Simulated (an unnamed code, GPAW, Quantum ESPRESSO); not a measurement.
# Angle-resolved view of monolayer T-VS2, part 5 of 7

Aim: the bands that angle-resolved photoemission would see on monolayer T-VS2, and the vacuum level.

unnamed code, Quantum ESPRESSO 7.5 and GPAW 26.7.0; DFT, PBEsol, plane-wave PAW, default files, scalar-relativistic (the session's first sound run).

So far, work function, upper face (eV): step 3 (relaxing the atoms, PBEsol) 5.49; step 4 (bands by layer, PBEsol) 5.47; step 6 (Quantum ESPRESSO: planar potential) 5.47.

### 8. Quantum ESPRESSO: bands

Level of this step: DFT, PBEsol, plane waves, ultrasoft GBRV pseudopotentials, scalar-relativistic (Quantum ESPRESSO).

The bands are solved at chosen points on the fixed potential, and their plane-wave coefficients give each state's share by layer.

Input file bands.in:

```
&control
  calculation = 'bands'
  prefix = 'pes'
  outdir = './tmp'
  pseudo_dir = './pp'
  verbosity = 'high'
/
&system
  ibrav = 0
  nat = 3
  ntyp = 2
  ecutwfc = 40.0
  ecutrho = 200.0
  occupations = 'smearing'
  nbnd = 21
  smearing = 'fd'
  degauss = 0.00367
  nspin = 2
  starting_magnetization(2) = 0.154
/
&electrons
  conv_thr = 1.8e-08
  mixing_beta = 0.3
  electron_maxstep = 120
  mixing_mode = 'local-TF'
  diago_full_acc = .true.
/
ATOMIC_SPECIES
S 32.0600 s_pbesol_v1.4.uspp.F.UPF
V 50.9415 v_pbesol_v1.4.uspp.F.UPF
CELL_PARAMETERS angstrom
 3.089636977 0.000000000 -0.000000000
 -1.544818489 2.675704111 0.000000000
 -0.000000000 -0.000000000 17.840477926
ATOMIC_POSITIONS crystal
S 0.333333333 0.666666667 0.582808155
V -0.000000000 0.000000000 0.500000000
S 0.666666667 0.333333333 0.417191845
K_POINTS crystal
48
 0.33333333 0.33333333 0.00000000 1
 0.31666667 0.31666667 0.00000000 1
 0.30000000 0.30000000 0.00000000 1
 0.28333333 0.28333333 0.00000000 1
 0.26666667 0.26666667 0.00000000 1
 0.25000000 0.25000000 0.00000000 1
 ! [... 40 more points ...]
 0.36666667 0.26666667 0.00000000 1
 0.35000000 0.30000000 0.00000000 1
```

Run with:

```sh
OMP_NUM_THREADS=1 mpirun -n 4 pw.x -nk 4 -in bands.in > bands.out
```

The log of the run:

```text
[banner, memory and clock lines left out]
Program PWSCF v.7.5 starts

          URL

     Atomic positions and unit cell read from directory:
     ./tmp/pes.save/

     Message from routine setup:
     using ibrav=0 with symmetry is DISCOURAGED, use correct ibrav instead

     G-vector sticks info

     bravais-lattice index     =            0
     lattice parameter (alat)  =       5.8386  a.u.
     unit-cell volume          =     995.2877 (a.u.)^3
     number of atoms/cell      =            3
     number of atomic types    =            2
     number of electrons       =        25.00
     number of Kohn-Sham states=           21
     kinetic-energy cutoff     =      40.0000  Ry
     charge density cutoff     =     200.0000  Ry
     Exchange-correlation= SLA  PW   PSX  PSC
                           (   1   4  10   8   0   0   0)

     celldm(1)=   5.838568  celldm(2)=   0.000000  celldm(3)=   0.000000
     celldm(4)=   0.000000  celldm(5)=   0.000000  celldm(6)=   0.000000

     crystal axes: (cart. coord. in units of alat)
               a(1) = (   1.000000   0.000000  -0.000000 )
               a(2) = (  -0.500000   0.866025   0.000000 )
               a(3) = (  -0.000000  -0.000000   5.774296 )

     reciprocal axes: (cart. coord. in units 2 pi/alat)
               b(1) = (  1.000000  0.577350  0.000000 )
               b(2) = (  0.000000  1.154701  0.000000 )
               b(3) = (  0.000000  0.000000  0.173181 )

     PseudoPot. # 1 for S  read from file:
     ./pp/s_pbesol_v1.4.uspp.F.UPF
     Pseudo is Ultrasoft + core correction, Zval =  6.0
     Generated by new atomic code, or converted to UPF format
     Using radial grid of  907 points,  6 beta functions with:
                l(1) =   0
                l(2) =   0
                l(3) =   1
                l(4) =   1
                l(5) =   2
                l(6) =   2
     Q(r) pseudized with  8 coefficients,  rinner =    1.300   1.300   1.300
                                                       1.300   1.300

     PseudoPot. # 2 for V  read from file:
     ./pp/v_pbesol_v1.4.uspp.F.UPF
     Pseudo is Ultrasoft + core correction, Zval = 13.0
     Generated by new atomic code, or converted to UPF format
     Using radial grid of  853 points,  6 beta functions with:
                l(1) =   0
                l(2) =   0
                l(3) =   1
                l(4) =   1
                l(5) =   2
                l(6) =   2
     Q(r) pseudized with  8 coefficients,  rinner =    1.100   1.100   1.100
                                                       1.100   1.100

     atomic species   valence    mass     pseudopotential
     S                 6.00    32.06000     S ( 1.00)
     V                13.00    50.94150     V ( 1.00)

     Starting magnetic structure
     atomic species   magnetization
     S               0.000
     V               0.154

     12 Sym. Ops., with inversion, found

                                    s                        frac. trans.

      isym =  1     identity

 cryst.   s( 1) = (     1          0          0      )
                  (     0          1          0      )
                  (     0          0          1      )

 cart.    s( 1) = (  1.0000000 -0.0000000  0.0000000 )
                  (  0.0000000  1.0000000  0.0000000 )
                  (  0.0000000  0.0000000  1.0000000 )

      isym =  2     180 deg rotation - cart. axis [1,0,0]

 cryst.   s( 2) = (     1          0          0      )
                  (    -1         -1          0      )
                  (     0          0         -1      )

 cart.    s( 2) = (  1.0000000  0.0000000  0.0000000 )
                  (  0.0000000 -1.0000000  0.0000000 )
                  (  0.0000000  0.0000000 -1.0000000 )

      isym =  3     120 deg rotation - cryst. axis [0,0,1]

 cryst.   s( 3) = (     0          1          0      )
                  (    -1         -1          0      )
                  (     0          0          1      )

 cart.    s( 3) = ( -0.5000000 -0.8660254  0.0000000 )
                  (  0.8660254 -0.5000000  0.0000000 )
                  (  0.0000000  0.0000000  1.0000000 )

      isym =  4     120 deg rotation - cryst. axis [0,0,-1]

 cryst.   s( 4) = (    -1         -1          0      )
                  (     1          0          0      )
                  (     0          0          1      )

 cart.    s( 4) = ( -0.5000000  0.8660254  0.0000000 )
                  ( -0.8660254 -0.5000000  0.0000000 )
                  (  0.0000000  0.0000000  1.0000000 )

      isym =  5     180 deg rotation - cryst. axis [0,1,0]

 cryst.   s( 5) = (    -1         -1          0      )
[...]
cart.    s( 5) = ( -0.5000000 -0.8660254  0.0000000 )
[...]
isym =  6     180 deg rotation - cryst. axis [1,1,0]

 cryst.   s( 6) = (     0          1          0      )
[...]
cart.    s( 6) = ( -0.5000000  0.8660254  0.0000000 )
[...]
isym =  7     inversion

 cryst.   s( 7) = (    -1          0          0      )
[...]
cart.    s( 7) = ( -1.0000000  0.0000000  0.0000000 )
[...]
isym =  8     inv. 180 deg rotation - cart. axis [1,0,0]

 cryst.   s( 8) = (    -1          0          0      )
[...]
cart.    s( 8) = ( -1.0000000 -0.0000000  0.0000000 )
[...]
isym =  9     inv. 120 deg rotation - cryst. axis [0,0,1]

 cryst.   s( 9) = (     0         -1          0      )
[...]
cart.    s( 9) = (  0.5000000  0.8660254  0.0000000 )
[...]
isym = 10     inv. 120 deg rotation - cryst. axis [0,0,-1]

 cryst.   s(10) = (     1          1          0      )
[...]
cart.    s(10) = (  0.5000000 -0.8660254  0.0000000 )
[...]
isym = 11     inv. 180 deg rotation - cryst. axis [0,1,0]

 cryst.   s(11) = (     1          1          0      )
                  (     0         -1          0      )
                  (     0          0          1      )

 cart.    s(11) = (  0.5000000  0.8660254  0.0000000 )
                  (  0.8660254 -0.5000000  0.0000000 )
                  (  0.0000000  0.0000000  1.0000000 )

      isym = 12     inv. 180 deg rotation - cryst. axis [1,1,0]

 cryst.   s(12) = (     0         -1          0      )
                  (    -1          0          0      )
                  (     0          0          1      )

 cart.    s(12) = (  0.5000000 -0.8660254  0.0000000 )
                  ( -0.8660254 -0.5000000  0.0000000 )
                  (  0.0000000  0.0000000  1.0000000 )

   Cartesian axes

     site n.     atom                  positions (alat units)
[...]
k(   45) = (   0.4000000   0.2000000   0.0000000), wk =   0.0208333
        k(   46) = (   0.3833333   0.2333333   0.0000000), wk =   0.0208333
        k(   47) = (   0.3666667   0.2666667   0.0000000), wk =   0.0208333
        k(   48) = (   0.3500000   0.3000000   0.0000000), wk =   0.0208333

     Dense  grid:    47521 G-vectors     FFT dimensions: (  27,  27, 160)

     Smooth grid:    34017 G-vectors     FFT dimensions: (  24,  24, 135)

     Generating pointlists ...
     new r_m :   0.3092 (alat units)  1.8055 (a.u.) for type    1
     new r_m :   0.3092 (alat units)  1.8055 (a.u.) for type    2

     The potential is recalculated from file :
     ./tmp/pes.save/charge-density

     negative rho (up, down):  9.821E-04 1.270E-03
     Starting wfcs are   18 randomized atomic wfcs +    3 random wfcs

     Band Structure Calculation
     Davidson diagonalization with overlap

     Computing kpt #:     1  of    24 on this pool

     Computing kpt #:     2  of    24 on this pool

     Computing kpt #:     3  of    24 on this pool

     Computing kpt #:     4  of    24 on this pool

     Computing kpt #:     5  of    24 on this pool

     Computing kpt #:     6  of    24 on this pool

     Computing kpt #:     7  of    24 on this pool

     Computing kpt #:     8  of    24 on this pool

     Computing kpt #:     9  of    24 on this pool

     Computing kpt #:    10  of    24 on this pool

     Computing kpt #:    11  of    24 on this pool

     Computing kpt #:    12  of    24 on this pool

     Computing kpt #:    13  of    24 on this pool

     Computing kpt #:    14  of    24 on this pool

     Computing kpt #:    15  of    24 on this pool

     Computing kpt #:    16  of    24 on this pool

     Computing kpt #:    17  of    24 on this pool

     Computing kpt #:    18  of    24 on this pool

     Computing kpt #:    19  of    24 on this pool

     Computing kpt #:    20  of    24 on this pool

     Computing kpt #:    21  of    24 on this pool

     Computing kpt #:    22  of    24 on this pool

     Computing kpt #:    23  of    24 on this pool

     Computing kpt #:    24  of    24 on this pool

     ethr =  7.20E-11,  avg # of iterations = 53.8

     End of band structure calculation

 ------ SPIN UP ------------

          k = 0.3333 0.5774 0.0000 (  4266 PWs)   bands (ev):

   -64.8655 -38.9499 -38.9499 -38.7762 -12.4563 -12.4563  -5.5430  -5.5430
    -5.3898  -3.9784  -3.4085  -3.4085   0.6228   0.6251   0.6251   2.5729
     2.5729   6.7555   7.7534   7.7534   8.9401

          k = 0.3167 0.5485 0.0000 (  4268 PWs)   bands (ev):

   -64.8656 -38.9595 -38.9392 -38.7764 -12.4747 -12.4603  -5.6814  -5.5610
    -5.1931  -3.9796  -3.4044  -3.3936   0.5312   0.5686   0.7705   2.3789
     2.7716   6.7665   7.6516   7.7685   9.0706

          k = 0.3000 0.5196 0.0000 (  4278 PWs)   bands (ev):

   -64.8659 -38.9669 -38.9284 -38.7770 -12.5070 -12.5001  -5.8072  -5.5755
    -4.9244  -3.9786  -3.4331  -3.3174   0.4447   0.5203   0.8949   2.1955
     2.9663   6.8062   7.4374   7.8151   9.3655

          k = 0.2833 0.4907 0.0000 (  4282 PWs)   bands (ev):

   -64.8665 -38.9718 -38.9174 -38.7779 -12.5791 -12.5542  -5.8563  -5.5806
    -4.6465  -3.9623  -3.4991  -3.1934   0.3616   0.4812   0.9912   2.0389
     3.1364   6.8787   7.2255   7.8775   9.4447

          k = 0.2667 0.4619 0.0000 (  4274 PWs)   bands (ev):

   -64.8673 -38.9739 -38.9065 -38.7793 -12.6973 -12.6165  -5.8243  -5.5715
    -4.3705  -3.9192  -3.6008  -3.0360   0.2749   0.4508   1.0575   1.9226
     3.2624   6.9813   7.0653   7.9269   9.0237

          k = 0.2500 0.4330 0.0000 (  4280 PWs)   bands (ev):

   -64.8684 -38.9731 -38.8959 -38.7812 -12.8508 -12.6930  -5.7137  -5.5444
    -4.1199  -3.8429  -3.7182  -2.8557   0.1772   0.4278   1.0996   1.8507
     3.3289   6.9715   7.1002   7.9032   8.6928

          k = 0.2333 0.4041 0.0000 (  4286 PWs)   bands (ev):

   -64.8697 -38.9692 -38.8855 -38.7835 -13.0330 -12.7820  -5.5307  -5.4966
    -4.0374  -3.7316  -3.7098  -2.6610   0.0656   0.4110   1.1269   1.8187
     3.3302   6.9306   7.1781   7.7911   8.4519

          k = 0.2167 0.3753 0.0000 (  4270 PWs)   bands (ev):

   -64.8713 -38.9624 -38.8756 -38.7862 -13.2360 -12.8812  -5.4266  -5.2841
    -4.1915  -3.5862  -3.5071  -2.4596  -0.0546   0.4005   1.1421   1.8226
     3.2723   6.8971   7.0650   7.7907   8.1855

          k = 0.2000 0.3464 0.0000 (  4250 PWs)   bands (ev):

[...]
3.1692   6.7820   6.8085   7.7963   8.0415

          k = 0.1833 0.3175 0.0000 (  4254 PWs)   bands (ev):

[...]
3.0370   6.4599   6.6346   7.4925   8.2766

          k = 0.1667 0.2887 0.0000 (  4258 PWs)   bands (ev):

[...]
2.8907   6.1438   6.3994   7.1789   8.2185

          k = 0.1500 0.2598 0.0000 (  4244 PWs)   bands (ev):

[...]
2.7444   5.8479   6.1410   6.8859   8.0803

          k = 0.1333 0.2309 0.0000 (  4242 PWs)   bands (ev):

[...]
2.6140   5.5774   5.8849   6.6190   7.8950

          k = 0.1167 0.2021 0.0000 (  4228 PWs)   bands (ev):

[...]
2.5744   5.3350   5.6449   6.3801   7.6905

          k = 0.1000 0.1732 0.0000 (  4228 PWs)   bands (ev):

[...]
2.7496   5.1217   5.4288   6.1698   7.4868

          k = 0.0833 0.1443 0.0000 (  4214 PWs)   bands (ev):

[...]
2.9100   4.9385   5.2409   5.9885   7.2943

[...]
------ SPIN DOWN ----------

[...]
k = 0.4667 0.3464 0.0000 (  4256 PWs)   bands (ev):

[...]
3.5930   5.8021   6.2691   7.3882   8.2959

          k = 0.4500 0.3753 0.0000 (  4248 PWs)   bands (ev):

[...]
3.5592   6.0181   6.4141   7.8011   8.4832

          k = 0.4333 0.4041 0.0000 (  4234 PWs)   bands (ev):

[...]
3.5080   6.2646   6.5605   8.3249   8.6615

          k = 0.4167 0.4330 0.0000 (  4248 PWs)   bands (ev):

[...]
3.4361   6.5352   6.6820   8.5721   8.9043

          k = 0.4000 0.4619 0.0000 (  4258 PWs)   bands (ev):

   -64.5777 -38.7227 -38.6352 -38.4574 -12.6545 -12.4827  -6.3015  -5.5072
    -4.1868  -3.8316  -3.3893  -2.9977   0.1445   1.0492   1.3075   2.2902
     3.3399   6.7669   6.8268   8.3329   9.3955

          k = 0.3833 0.4907 0.0000 (  4258 PWs)   bands (ev):

   -64.5773 -38.7144 -38.6481 -38.4566 -12.5887 -12.4666  -6.1157  -5.4900
    -4.4854  -3.8992  -3.4339  -3.1100   0.3359   1.0295   1.2166   2.2904
     3.2168   6.8137   7.1332   8.1125   9.5524

          k = 0.3667 0.5196 0.0000 (  4256 PWs)   bands (ev):

   -64.5769 -38.7053 -38.6611 -38.4560 -12.5289 -12.4553  -5.9077  -5.4833
    -4.8204  -3.9405  -3.4120  -3.2194   0.5235   0.9823   1.1182   2.3732
     3.0665   6.8272   7.4401   7.9541   9.3691

          k = 0.3500 0.5485 0.0000 (  4268 PWs)   bands (ev):

   -64.5767 -38.6954 -38.6736 -38.4556 -12.4824 -12.4513  -5.6830  -5.4881
    -5.1312  -3.9586  -3.3761  -3.3061   0.7042   0.9185   1.0178   2.5184
     2.8922   6.8207   7.7085   7.8649   9.0907

     XML data file, pseudopotentials, collected wavefunctions

```

A(k,E), total, spin up over k along the path and E. Zero: Fermi level.

Ten even steps from '0' (0.03 eV⁻¹) to '9' (3.38 eV⁻¹), each cell a mean:
```
631001356531013322342111232136
233223332100000133210000012332
112332110000000011111111111110
234444432211111234455444445532
986433456666566655443333333479
224553221124542211100000012332
000113333347974321100000023100
000000111266466434332111320000
000000123541113444456666200000
000002334521012444422212310000
000133246333233332342111231000
123323653335753354334444455321
775356232235453223223444444677
555852221231012311211233356555
224334323200000132333322222422
232125641000000013552100001132
854564233100000123344322223358
455310001332122320013222222244
001000000012221000001311113310
000000000000000000000033321000
000000000000000000000000000000
000000000000000000000000000000
```
Columns: k along the path (Å⁻¹) from 0 to 3.21; rows upwards: E (eV) from -7.7 to 3.18.

Peaks of A(k,E) at the labelled points: for each region the eleven nearest the zero at most, each over 6 % of that point's highest, and the highest may be left out; weight and spread sum the levels within three half widths or 0.3 eV, so near peaks share levels. Peaks of the spectral function, the first 40 of 49 rows:

```tsv
point	weight on	E (eV)	A (1/eV)	weight near the peak	rms spread of levels (eV)
K	total	-5.1	8.529	6	0.079
K	total	-3.58	4.037	4	0.281
K	total	-3	6.678	6	0.28
K	total	1.06	6.952	6	0.132
K	total	3.02	5.891	4	0.064
K	top	-5.1	2.445	1.734	0.081
K	top	-3.58	1.461	1.323	0.277
K	top	-3	1.879	1.877	0.292
K	top	1.08	0.819	0.673	0.12
K	top	3.02	1.06	0.724	0.064
K	middle	-5.12	1.33	0.891	0.067
K	middle	-3	1.825	1.209	0.134
K	middle	1.06	4.188	3.652	0.134
K	middle	3.02	2.728	1.845	0.064
Γ	total	-5.76	3.153	2	0.033
Γ	total	-2.66	7.055	6	0.155
Γ	total	0.04	7.214	6	0.138
Γ	total	0.78	7.058	5	0.235
Γ	top	-5.76	0.767	0.488	0.033
Γ	top	-2.62	1.219	1.2	0.162
Γ	top	-2.38	1.282	1.2	0.162
Γ	top	0.16	0.835	0.568	0.141
Γ	top	0.78	2.441	1.676	0.188
Γ	middle	-5.76	1.193	0.758	0.033
Γ	middle	-2.66	2.854	2.033	0.11
Γ	middle	0.02	3.761	3.309	0.135
M	total	-6.48	3.269	2	0.024
M	total	-5.24	3.37	2	0.007
M	total	-3.7	3.453	2	0.042
M	total	-2.94	3.844	4	0.249
M	total	-2.46	3.869	4	0.249
M	total	-1.02	5.602	4	0.104
M	total	1.38	2.968	4	0.32
M	total	1.62	2.906	4	0.32
M	top	-6.48	0.932	0.568	0.024
M	top	-5.24	1.171	0.706	0.007
M	top	-3.7	0.855	0.492	0.042
M	top	-2.94	0.904	1.051	0.246
M	top	-2.46	1.119	1.051	0.246
M	top	-1.02	1.519	1.039	0.092
```

Levels are drawn here with a half width of 0.2 eV, so heights of A(k,E) don't compare between steps with other widths.

(Continued in part 6 of 7.)

[Logs are printed without paths, hosts, clocks, repeated set-up lines and the standing remarks that a program may print on its own settings, such as how far it seeks lower states.]

[Hosts, paths, dates, database ids (printed as entryN), source tags and the programs' standing remarks are cut or masked in the printed files.]

[Maps of the electrostatic potential energy from the unnamed code leave out the sawtooth potential of an applied field or a dipole correction, so their vacuum need not be flat; work functions include it.]
